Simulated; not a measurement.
# Calculated records

**MnClF (model structure) sheet: optical absorption**

The cell holds 3 atoms: 1 Mn, 1 Cl and 1 F. Cell: a = 3.553 Å, b = 3.553 Å, c = 28.936 Å, α = 90.0°, β = 90.0°, γ = 60.0°. The Cl of the upper face replaced by F in a single layer of MnCl2; then relaxed. Vacuum lies along c.

```
Mn Cl F
1.0
     3.55298    0.00000    0.00000
     1.77649    3.07697    0.00000
     0.00000    0.00000   28.93574
Mn Cl F
1 1 1
Direct
  0.66667 0.66667 0.33352
  0.33333 0.33333 0.28229
  0.00000 0.00000 0.36454
```

```yaml
method: DFT, PBE+U, plane-wave PAW, default files, scalar-relativistic, independent-particle optical response without local fields (and 2 further levels or steps)
program: unnamed code
settings_of_one_run: response mesh 15×15×1, line width 0.1 eV, cutoff 420 eV, Gaussian occupations, smearing width 0.02 eV, geometry relaxed, collinear spin, starting moments 4 0 0 μB
cost: 3 runs, 41 s in all on 4 threads of AMD EPYC 9R45, shared host (the runs of this entry)
notes: The run is spin-polarised, with a total moment of 5.00 μB a cell (absolute 5.00). Values taken over the cell’s volume include its vacuum. The program’s warnings: optics gap not shown off mesh. Excitons and phonon-assisted transitions are missing, and so are local fields. The magnetic state comes from one start and need not be the lowest.
gap_on_the_path: 3.35 eV
static_polarisability_along_x: 0.922 Å
onset_0p5_absorbance_or_the_direct_gap_if_higher: 5.15 eV
strongest_absorbance_peak: 9.44 eV
peak_absorbance: 10.00 %
```

At this level (PBE+U, independent particles) the MnClF sheet has a static in-plane polarisability of 0.92 Å and absorbs 0.0 % of green light at normal incidence. The absorbance passes 0.5 % only at 5.15 eV, 1.80 eV above the least direct gap: the lowest transitions are weak or forbidden for this polarisation, or few states take part.

[Logs are printed without paths, hosts, clocks, repeated set-up lines and the standing remarks that a program may print on its own settings, such as how far it seeks lower states.]

[Hosts, paths, dates, database ids (printed as entryN), source tags and the programs' standing remarks are cut or masked in the printed files.]
